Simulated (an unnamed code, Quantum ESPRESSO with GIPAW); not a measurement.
# Solid-state NMR of Na3PS4 by GIPAW, part 2 of 2

Wanted: NMR shieldings and quadrupolar couplings for each site of Na3PS4.

Quantum ESPRESSO with GIPAW; PBEsol.

So far. Step 3 (Shieldings): P sits on cubic site symmetry, where the tensor must be isotropic. An axis of order three or more runs through S and Na, so two principal values coincide and the skew is ±1. In this run the largest span is that of S (site symmetry 3m), with principal values 42.8, 42.8 and 581.9 ppm. On S the most shielded direction lies along its short bond to P: a field along the bond can't mix the bonding orbital with those across it, so the paramagnetic term is smallest there.

## Step 4: Electric field gradients

Level of this step: DFT, PBEsol, plane-wave PAW, default files, scalar-relativistic, field gradients (unnamed code).

23Na and 33S have a quadrupole moment, which couples to the field gradient and broadens the lines. The gradient is a property of the ground-state density and needs no response; it is taken from a second code that counts the whole PAW charge. C_Q = eQV_zz/h, with Q = 0.104 barn for 23Na, -0.0694 barn for 33S.

This step: DFT, PBEsol, plane-wave PAW, default files (PAW set soft_2), scalar-relativistic, field gradients (unnamed code), on the same atoms.

Input file input.yaml:

```yaml
crystal:
  lattice:
    - [-3.47333428, 3.47333428, 3.47333428]
    - [3.47333428, -3.47333428, 3.47333428]
    - [3.47333428, 3.47333428, -3.47333428]
  atoms:
    - { symbol: S, position: [0.0, 0.3433246501, 0.0] }
    - { symbol: S, position: [0.0, 0.0, 0.3433246501] }
    - { symbol: S, position: [0.6566753499, 0.6566753499, 0.6566753499] }
    - { symbol: S, position: [0.3433246501, 0.0, 0.0] }
    - { symbol: P, position: [0.0, 0.0, 0.0] }
    - { symbol: Na, position: [0.5, 0.0, 0.5] }
    - { symbol: Na, position: [0.5, 0.5, 0.0] }
    - { symbol: Na, position: [0.0, 0.5, 0.5] }
kpoints:
  mp_grid: { grid: [6, 6, 6] }
scf:
  occupations: { method: fixed }
hamiltonian:
  xc: pbesol
output:
  forces: false
  stress: false
  efg: { quadrupole_moments_barn: { S: -0.0694, Na: 0.104 } }
  write_density: true
  write_potential: true
  elf: true
  volumetric_format: npy
```

Command:

```console
$ dft run input.yaml --threads 4 --pin off --max-ram 8192MiB --backend cpu --events-out ev --progress --plain --runs-dir out
```

Output:

```text
[... set-up, SCF cycles and energies left out ...]
--- PAW observables at the nuclei: V_zz in 10²¹ V/m², potentials from the cell's mean, atoms counted from 1 ---
  atom   1  S  V_zz =   +19.189509   η = 0.0000   by run symmetry: allowed   C_q = -32.2016 MHz
  atom   2  S  V_zz =   +19.189509   η = 0.0000   by run symmetry: allowed   C_q = -32.2016 MHz
  atom   3  S  V_zz =   +19.189509   η = 0.0000   by run symmetry: allowed   C_q = -32.2016 MHz
  atom   4  S  V_zz =   +19.189509   η = 0.0000   by run symmetry: allowed   C_q = -32.2016 MHz
  atom   5  P  V_zz =    -0.000000   η = 0.0000   by run symmetry: forbidden
  atom   6  Na V_zz =    -0.995050   η = 0.0000   by run symmetry: allowed   C_q = -2.5023 MHz
  atom   7  Na V_zz =    -0.995050   η = 0.0000   by run symmetry: allowed   C_q = -2.5023 MHz
  atom   8  Na V_zz =    -0.995050   η = 0.0000   by run symmetry: allowed   C_q = -2.5023 MHz
--- Band table (eV; the first three rows and the last of 16) ---
  k-point 0: bands = ["-46.5855", "-46.5828", "-46.5828", "-18.7046", "-18.7046", "-18.7046", "-18.6653", "-18.6653", "-18.6653", "-18.6481", "-18.6481", "-18.6481", "-10.9622", "-7.7447", "-7.7447", "-7.7447", "-3.9227", "-0.9014", "-0.9014", "-0.9014", "2.4484", "2.4484", "2.4484", "2.4920", "2.4920", "3.1652", "3.1652", "3.1652", "6.9738", "8.8233", "8.8233", "8.8233", "8.8312", "9.4975", "9.4975", "11.2970"]
  k-point 1: bands = ["-46.5853", "-46.5830", "-46.5828", "-18.7047", "-18.7021", "-18.7019", "-18.6681", "-18.6678", "-18.6652", "-18.6488", "-18.6483", "-18.6477", "-10.9318", "-7.8158", "-7.7755", "-7.7480", "-3.8436", "-0.9306", "-0.8269", "-0.7053", "2.0079", "2.1887", "2.5958", "2.6826", "2.6942", "2.9700", "3.1385", "3.2177", "7.4020", "8.2384", "8.4745", "8.6384", "8.9288", "9.5955", "9.7851", "11.1929"]
  k-point 2: bands = ["-46.5849", "-46.5834", "-46.5828", "-18.7050", "-18.6953", "-18.6945", "-18.6757", "-18.6748", "-18.6650", "-18.6501", "-18.6485", "-18.6469", "-10.8679", "-7.9587", "-7.8340", "-7.7548", "-3.6824", "-0.9855", "-0.6247", "-0.2702", "1.7244", "1.9123", "2.0280", "2.6278", "2.7628", "2.9804", "3.3576", "3.4997", "7.4358", "7.8336", "8.1478", "8.5228", "9.4245", "9.4710", "10.2282", "10.7139"]
  k-point 15: bands = ["-46.5846", "-46.5846", "-46.5820", "-18.7061", "-18.7061", "-18.7061", "-18.6647", "-18.6647", "-18.6647", "-18.6483", "-18.6483", "-18.6483", "-10.7472", "-7.9816", "-7.9816", "-7.9816", "-3.2764", "-0.0695", "-0.0695", "-0.0695", "0.7816", "0.7816", "1.9007", "1.9007", "1.9007", "4.0757", "4.0757", "4.0757", "6.2089", "8.2635", "8.2635", "8.2635", "9.6617", "9.6617", "10.5692", "10.5692"]

[the lines on potentials at the nuclei are left out]
```

Elapsed: 2 s, on 4 threads of Intel Xeon Platinum 8488C (Sapphire Rapids), shared host; peak memory 0.62 GiB.

The same from gipaw.x, job efg, which warns that it leaves out the neighbours' augmentation charge. V_zz in 10²¹ V/m²:

```tsv
site	unnamed code	gipaw.x	η_Q, first	η_Q, second
S	19.189	18.406	0.00	0.00
Na	-0.995	-1.399	0.00	0.00
```

Among gradients over 0.05 the ratio is farthest from one on Na, by 41 %; the first column is used below.

The coupling of 33S on S (spin 3/2, C_Q -32.20 MHz) is strong: ν_Q = 3C_Q/[2I(2I−1)] reaches 52 % of the Zeeman splitting at 9.4 T. Second-order theory fails there; such lines are recorded static at high field, or by NQR.

## Step 5: Sites, surroundings and shifts

Covalently bonded atoms count as neighbours within 1.18 times the sum of their radii. Otherwise a cation's neighbours lie within 1.2 times its shortest bond (1.3 for large cations, each anion's radius taken off where they differ), and an anion's are the cations that count it.

```tsv
site	atom no.	atoms in cell	surroundings	bonds (Å)	σ_iso (ppm)	C_Q (MHz)	η_Q
S	1	4	bound to PNa6	2.07 to 3.44	222.5	-32.2	0.00
P	5	1	PS4	2.065	153.7	-	-
Na	6	3	NaS8	2.84 to 3.44	543.5	-2.50	0.00
```

Simulated spectrum: 23Na fast MAS, 14.1 T (158.9 MHz), central transition to second order, lines broadened by 0.8 ppm; the axis counts ppm from the isotropic position of Na, as −Δσ; rigid lattice, with dipolar and J couplings and satellite transitions left out.

offset (ppm), intensity and a bar:
```
      1.5       0.00 
      0.9       0.00 
      0.2       0.01 
     -0.4       0.01 
     -1.0       0.03 #
     -1.7       0.16 #####
     -2.3       0.93 ############################
     -2.5       1.00 ##############################
     -2.9       0.81 ########################
     -3.5       0.58 #################
     -4.2       0.49 ###############
     -4.8       0.45 #############
     -5.4       0.42 #############
     -6.1       0.41 ############
     -6.7       0.41 ############
     -7.3       0.42 #############
     -7.9       0.46 ##############
     -8.6       0.53 ################
     -9.2       0.73 ######################
     -9.4       0.79 ########################
     -9.8       0.55 ################
    -10.5       0.12 ####
    -11.1       0.08 ###
    -11.7       0.07 ##
    -12.3       0.07 ##
    -13.0       0.06 ##
    -13.6       0.06 ##
    -14.2       0.06 ##
    -14.9       0.05 ##
    -15.5       0.03 #
    -16.1       0.00 
    -16.8       0.00 
    -17.3       0.00 
    -18.0       0.00 
    -18.6       0.00 
    -19.2       0.00
```

Most prominent maxima (ppm: height): -2.5: 1.00, -9.4: 0.79.

Simulated spectrum: 33S static powder, 18.8 T (61.5 MHz), central transition to second order, lines broadened by 720 ppm; the axis counts ppm from the isotropic position of S, as −Δσ; rigid lattice, with dipolar and J couplings and satellite transitions left out.

offset (ppm), intensity and a bar:
```
    17346       0.00 
    15961       0.00 
    14577       0.01 
    13192       0.42 #############
    12766       0.71 #####################
    11914       0.41 ############
    10530       0.27 ########
     9145       0.22 #######
     7867       0.19 ######
     6483       0.17 #####
     5098       0.16 #####
     3820       0.15 #####
     2435       0.15 #####
     1051       0.15 ####
     -334       0.15 #####
    -1612       0.17 #####
    -2996       0.17 #####
    -4381       0.18 #####
    -5659       0.18 #####
    -7044       0.18 #####
    -8428       0.18 #####
    -9706       0.19 ######
   -11091       0.20 ######
   -12475       0.21 ######
   -13860       0.21 ######
   -15138       0.23 #######
   -16522       0.25 #######
   -17907       0.27 ########
   -19185       0.32 #########
   -20570       0.39 ############
   -21954       0.61 ##################
   -22700       1.00 ##############################
   -23232       0.43 #############
   -24617       0.01 
   -26001       0.00 
   -27279       0.00
```

Most prominent maxima (ppm: height): 12766: 0.71, -22700: 1.00.

## Step 6: Outcome

```
31P shielding without shape term  : 153.7 ppm
23Na shielding without shape term : 543.5 ppm
23Na size of C_Q                  : 2.50 MHz
33S shielding without shape term  : 222.5 ppm
33S size of C_Q                   : 32.20 MHz
```

**Reading.** 31P has one site (PS4), with isotropic shielding 153.7 ppm (shape term left out). A shift needs a reference, δ = σ_ref − σ, fixed on measured compounds; for 31P of this kind at this level too few were at hand, or they scattered too widely about a line, so none is given. No sound run at another cutoff or mesh is at hand, so convergence rests on the f-sum rule and on experience with these files. This build of gipaw.x prints that it is not audited and that its numbers are no references by themselves. It also reports spline_ps as false although the input sets it; why was not traced.

[Banner, clock, file and message-heading lines were taken out of the pw.x and gipaw.x logs.]

[Logs are printed without paths, hosts, clocks, repeated set-up lines and the standing remarks that a program may print on its own settings, such as how far it seeks lower states.]

[Hosts, paths, dates, database ids (printed as entryN), source tags and the programs' standing remarks are cut or masked in the printed files.]

[Where no reference line passes its bar on scatter, no shift is given, so a measured shift of this compound may stand uncompared.]

[This study's Quantum ESPRESSO runs used a patched development version (8.0dev).]
